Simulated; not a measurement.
Computed results, one entry a study.

```json
{"subject": "NbC (Niobocarbide, Fm-3m): thermal expansion from first principles", "lattice_ang": [[0.0, 2.2134, 2.2134], [2.2134, 0.0, 2.2134], [2.2134, 2.2134, 0.0]], "atoms": [["Nb", 0.0, 0.0, 0.0], ["C", 0.5, 0.5, 0.5]], "method": "DFT LDA, scalar-relativistic, plane waves, PAW; PAW set soft_1", "program": "unnamed code", "settings_of_one_run": "cutoff 487.2 eV, 16×16×16 k-mesh, Methfessel-Paxton occupations, smearing width 0.2 eV, search for lower states off, highest temperature 1200 K, 4×4×4 q-mesh, PAW set soft 1", "cost": "5 runs, 11 min in all on 8 threads of Arm Neoverse V2, shared host (the runs of this entry)", "notes": "The program’s warnings: thermal expansion settings.", "results": {"settings_of_these_figures": "LDA, 487.2 eV, k 16×16×16, q 4×4×4", "volume_expansion_coefficient_at_298_k": "17.15 1e-6/K", "c_p_at_298_k": "18.71 J/mol-atom/K", "entropy_at_298_k": "17.63 J/mol-atom/K", "isothermal_bulk_modulus_at_298_k": "320.0 GPa", "grueneisen_parameter_at_298_k": "1.951", "volume_at_298_k": "10.94 Å³/atom", "principal_linear_expansion_coefficients_at_298_k": "5.716, 5.716, 5.716 1e-6/K"}}
```

[Logs are printed without paths, hosts, clocks, repeated set-up lines and the standing remarks that a program may print on its own settings, such as how far it seeks lower states.]

[Hosts, paths, dates, database ids (printed as entryN), source tags and the programs' standing remarks are cut or masked in the printed files.]

[A step with changed settings may run another functional than the one named; its input shows which.]
